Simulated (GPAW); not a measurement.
CaC2 (I4/mmm), treated twice.

It takes space group I4/mmm (No. 139, tetragonal). Conventional cell: a = 3.869 Å, b = 3.869 Å, c = 6.404 Å, α = 90.00°, β = 90.00°, γ = 90.00°. Nearest to Ca lie 10 C at 2.58 to 2.81 Å. Nearest to C lie 1 C at 1.25 Å and 5 Ca at 2.58 to 2.81 Å. Farther neighbours are not listed.

```cif
data_structure
_symmetry_space_group_name_H-M 'P 1'
_symmetry_Int_Tables_number 1
_cell_length_a 4.2115
_cell_length_b 4.2115
_cell_length_c 4.2115
_cell_angle_alpha 125.317
_cell_angle_beta 125.317
_cell_angle_gamma 81.013
_cell_volume 47.92
loop_
_atom_site_label
_atom_site_type_symbol
_atom_site_fract_x
_atom_site_fract_y
_atom_site_fract_z
_atom_site_occupancy
Ca1 Ca 0.00000 0.00000 0.00000 1
C2 C 0.59789 0.59789 0.00000 1
C3 C 0.40211 0.40211 0.00000 1
```

The cell and positions are those that the Materials Project relaxed with its own functionals (PBE, PBE+U or r2SCAN), kept fixed.

The first (GPAW, G0W0 on LDA, PAW, 4×4×4 mesh, 108 bands, screening to 100 eV, Godby-Needs plasmon pole) moved the gap on the mesh from 1.19 eV to 3.02 eV.

Q: What gap does the second give (GPAW, G0W0 with rALDA vertex on LDA, PAW, 4×4×4 mesh, 50 bands, screening to 60 eV, Godby-Needs plasmon pole)?

2.95 eV, that is −0.08 eV from the first. 

These stock PAW sets were not made for GW.

In the G0W0 with rALDA vertex run levels were corrected at 3 k points alone, so a gap called «on the mesh» is the least over those, and an edge elsewhere would be missed.

Measured cost of this study's runs, whether or not they are used above (GPAW, LDA, CaC2, 3 atoms, k-mesh 4×4×4, cutoff 600 eV), all on 4 MPI ranks of Arm Neoverse V2, shared host:

| run | bands | screening cutoff | frequencies | wall time |
| --- | --- | --- | --- | --- |
| states at fixed density | 118 | – | – | 18 s |
| GW | 108 | 100 eV | plasmon pole | 2.2 min |
| GW | 50 | 60 eV | plasmon pole | 34 s |

Each time is that of one step. Some steps read the files of earlier runs, which need not all be listed here.

[Paths, hosts, dates, memory and timing lines, banners, echoed tables and standing remarks are left out of the program output.]

[Logs are printed without paths, hosts, clocks, repeated set-up lines and the standing remarks that a program may print on its own settings, such as how far it seeks lower states.]

[Runs of the session that timed out or met a known fault of the program may be left out.]

[Hosts, paths, dates, database ids (printed as entryN), source tags and the programs' standing remarks are cut or masked in the printed files.]
